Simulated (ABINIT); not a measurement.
## AlN (P6_3/mmc): G0W0 in ABINIT against the exchange cutoff

How does the gap of AlN (P6_3/mmc) converge in the exchange cutoff?

Main program and level: ABINIT 10.8.3; LDA and many-body steps on it, plane waves.

Most raw output is cut from this account.

## (1) Starting point

The structure is hexagonal, space group P6_3/mmc (No. 194). The conventional cell has a = 3.312 Å, b = 3.312 Å, c = 4.188 Å, α = 90.00°, β = 90.00°, γ = 120.00°. Nearest to Al lie 5 N at 1.91 to 2.09 Å. N has 5 Al at 1.91 to 2.09 Å nearest. Farther neighbours and most contacts between anions are not listed.

The cell and positions are those that the Materials Project relaxed with its own functionals (PBE, PBE+U or r2SCAN), kept fixed. This is not the form that AlN usually takes at ambient conditions.

## (2) Screening, 3×3×2 mesh, 24 bands, screening to 106.1 eV

This step: ABINIT 10.8.3; RPA screening on LDA, plane waves, norm-conserving pseudopotentials.

The RPA dielectric matrix is built and inverted for each q.

Contents of run.abi:

```
acell 3*1.0 Angstrom
rprim 
  3.312115741816 -0.000000000004 0.000000000000
  -1.656057870905 2.868376372688 0.000000000000
  0.000000000000 0.000000000000 4.187563000000
ntypat 2
znucl 13 7
natom 4
typat 1 1 2 2
xred 
  0.333333333333 0.666666666667 0.750000000000
  0.666666666667 0.333333333333 0.250000000000
  0.333333333333 0.666666666667 0.250000000000
  0.666666666667 0.333333333333 0.750000000000
pp_dirpath "pseudos"
pseudos "Al.upf, N.upf"
ecut 36
ngkpt 3 3 2
nshiftk 1
shiftk 0 0 0
kptopt 1
chksymbreak 0
istwfk *1
occopt 1
irdwfk 1
optdriver 3
nband 24
ecuteps 3.9
inclvkb 2
awtr 1
symchi 1
indata_prefix "in"
outdata_prefix "out"
tmpdata_prefix "tmp"
```

On the command line:

```bash
$ OMP_NUM_THREADS=1 mpirun -n 4 abinit run.abi > log
```

The job ended after 2.4 s (4 MPI ranks of Arm Neoverse V2, shared host; peak memory 0.1 GiB; 9.4 s of CPU time).

Numbers from this step:

```yaml
eps_infinity_with_local_fields_on_this_mesh_along_the_program_s_q_direction: 4.821
the_same_without_local_fields: 5.232
plasma_frequency: 23.55 eV
plane_waves_in_the_screening_matrix: 97
```

Local fields lower ε∞ by 8 %. On a Γ-centred mesh this coarse the value itself is usually too large, while a short band sum pulls it down.

## (3) 3.6 Ha

This step: G0W0 on LDA, plane waves, norm-conserving pseudopotentials.

run.abi: that of step 2 with these lines changed.

```diff
@@ -25,8 +25,15 @@
 irdwfk 1
-optdriver 3
+optdriver 4
 nband 24
+gwcalctyp 0
+ecutsigx 3.6
+symsigma 1
+nkptgw 1
+kptgw 
+  0.0000000000 0.0000000000 0.0000000000
+bdgw 
+  6 10
 ecuteps 3.9
-inclvkb 2
-awtr 1
-symchi 1
+irdscr 1
+ppmodel 1
 indata_prefix "in"
```

It took 1.9 s on 4 MPI ranks; peak memory 0.09 GiB.

Numbers from this step:

```yaml
g0w0_gap_on_the_points_computed: 4.047 eV
starting_gap_on_the_mesh: 3.298 eV
k_of_the_valence_top: 0, 0, 0
k_of_the_conduction_bottom: 0, 0, 0
z_at_the_valence_top: 0.799
z_at_the_conduction_bottom: 0.825
least_direct_g0w0_gap_on_the_computed_points: 4.047 eV
```

## (4) 7.2 Ha

run.abi: that of step 3 with these lines changed.

```diff
@@ -28,3 +28,3 @@
 gwcalctyp 0
-ecutsigx 3.6
+ecutsigx 7.2
 symsigma 1
```

Wall time 1.9 s (4 MPI ranks); peak memory 0.09 GiB.

Numbers from this step:

| Item | Value |
| --- | --- |
| G0W0 gap on the points computed | 4.261 eV |
| starting gap on the mesh | 3.298 eV |
| k of the valence top | 0, 0, 0 |
| k of the conduction bottom | 0, 0, 0 |
| Z at the valence top | 0.799 |
| Z at the conduction bottom | 0.825 |
| least direct G0W0 gap on the computed points | 4.261 eV |

## (5) 14.4 Ha

The self-energy is evaluated for the states that the input lists, and the levels follow from it, in one-shot runs by the linearised quasiparticle equation.

run.abi: that of step 4 with these lines changed.

```diff
@@ -28,3 +28,3 @@
 gwcalctyp 0
-ecutsigx 7.2
+ecutsigx 14.4
 symsigma 1
```

The job ended after 1.9 s (4 MPI ranks; peak memory 0.09 GiB).

Numbers from this step:

```
G0W0 gap on the points computed              : 4.446 eV
starting gap on the mesh                     : 3.298 eV
k of the valence top                         : 0, 0, 0
k of the conduction bottom                   : 0, 0, 0
least direct G0W0 gap on the computed points : 4.446 eV
```

The gap on the mesh goes from 3.30 eV to 4.45 eV, a correction of +1.15 eV.

## (6) 25.2 Ha

run.abi: that of step 5 with these lines changed.

```diff
@@ -28,3 +28,3 @@
 gwcalctyp 0
-ecutsigx 14.4
+ecutsigx 25.2
 symsigma 1
```

Run time: 1.9 s. Hardware: 4 MPI ranks; peak memory 0.09 GiB.

Numbers from this step:

* G0W0 gap on the points computed: 4.486 eV
* starting gap on the mesh: 3.298 eV
* k of the valence top: 0, 0, 0
* k of the conduction bottom: 0, 0, 0
* least direct G0W0 gap on the computed points: 4.486 eV

Against the run before, the gap moves by +0.040 eV.

## (7) 36 Ha

run.abi: that of step 6 with these lines changed.

```diff
@@ -28,3 +28,3 @@
 gwcalctyp 0
-ecutsigx 25.2
+ecutsigx 36
 symsigma 1
```

The job ended after 2 s (4 MPI ranks; peak memory 0.11 GiB).

This step gave:

* G0W0 gap on the points computed: 4.492 eV
* starting gap on the mesh: 3.298 eV
* k of the valence top: 0, 0, 0
* k of the conduction bottom: 0, 0, 0
* least direct G0W0 gap on the computed points: 4.492 eV

Against the run before, the gap moves by +0.006 eV.

## (8) Side by side

Times are wall times on 4 MPI ranks of Arm Neoverse V2, shared host, good to a factor of about two. A run's time includes the screening step that it read.

```
    run   mesh  bands  screening cutoff (eV)  DFT gap (eV)  gap on the mesh (eV)  direct (eV)  ε∞ used   time
 3.6 Ha  3×3×2     24                  106.1         3.298                 4.047        4.047     4.82  4.3 s
 7.2 Ha  3×3×2     24                  106.1         3.298                 4.261        4.261     4.82  4.4 s
14.4 Ha  3×3×2     24                  106.1         3.298                 4.446        4.446     4.82  4.4 s
25.2 Ha  3×3×2     24                  106.1         3.298                 4.486        4.486     4.82  4.4 s
  36 Ha  3×3×2     24                  106.1         3.298                 4.492        4.492     4.82  4.4 s
```

## (9) What came out

```
3.6 Ha       : 4.047 eV
7.2 Ha       : 4.261 eV
14.4 Ha      : 4.446 eV
25.2 Ha      : 4.486 eV
36 Ha        : 4.492 eV
known limits : not at the basis limit; coarse k mesh
```

The setting moved: exchange cutoff. From 3.6 Ha to 36 Ha the gap moves by +0.45 eV. It holds to 0.03 eV from 25.2 Ha on. Bands and screening cutoff are coupled, so a series along one setting does not show full convergence. Below the screening cutoff the correlation part is cut too. Bands and cutoff are finite, so the gap is not at the basis limit. The miss can reach some tenths of an eV and take either sign; the mesh is an error of its own. In the G0W0 runs levels were corrected at 1 k point alone, so a gap called «on the mesh» is the least over those, and an edge elsewhere would be missed. The 3×3×2 mesh is coarse for this cell, which bears on the long-range parts of exchange and screening.

[Paths, hosts, dates, memory and timing lines, banners, echoed tables and standing remarks are left out of the program output.]

[Logs are printed without paths, hosts, clocks, repeated set-up lines and the standing remarks that a program may print on its own settings, such as how far it seeks lower states.]

[Runs of the session that timed out or met a known fault of the program may be left out.]

[Hosts, paths, dates, database ids (printed as entryN), source tags and the programs' standing remarks are cut or masked in the printed files.]

[G0W0 gaps are taken among the corrected bands and points alone; a level outside them can change the order at an edge.]

[Where the unnamed code stands beside ABINIT at settings called matched, ABINIT's density can come from a denser mesh and the files from another edition; pairs whose starting gaps differed by over 0.03 eV were left out, so agreement reads better than it is.]
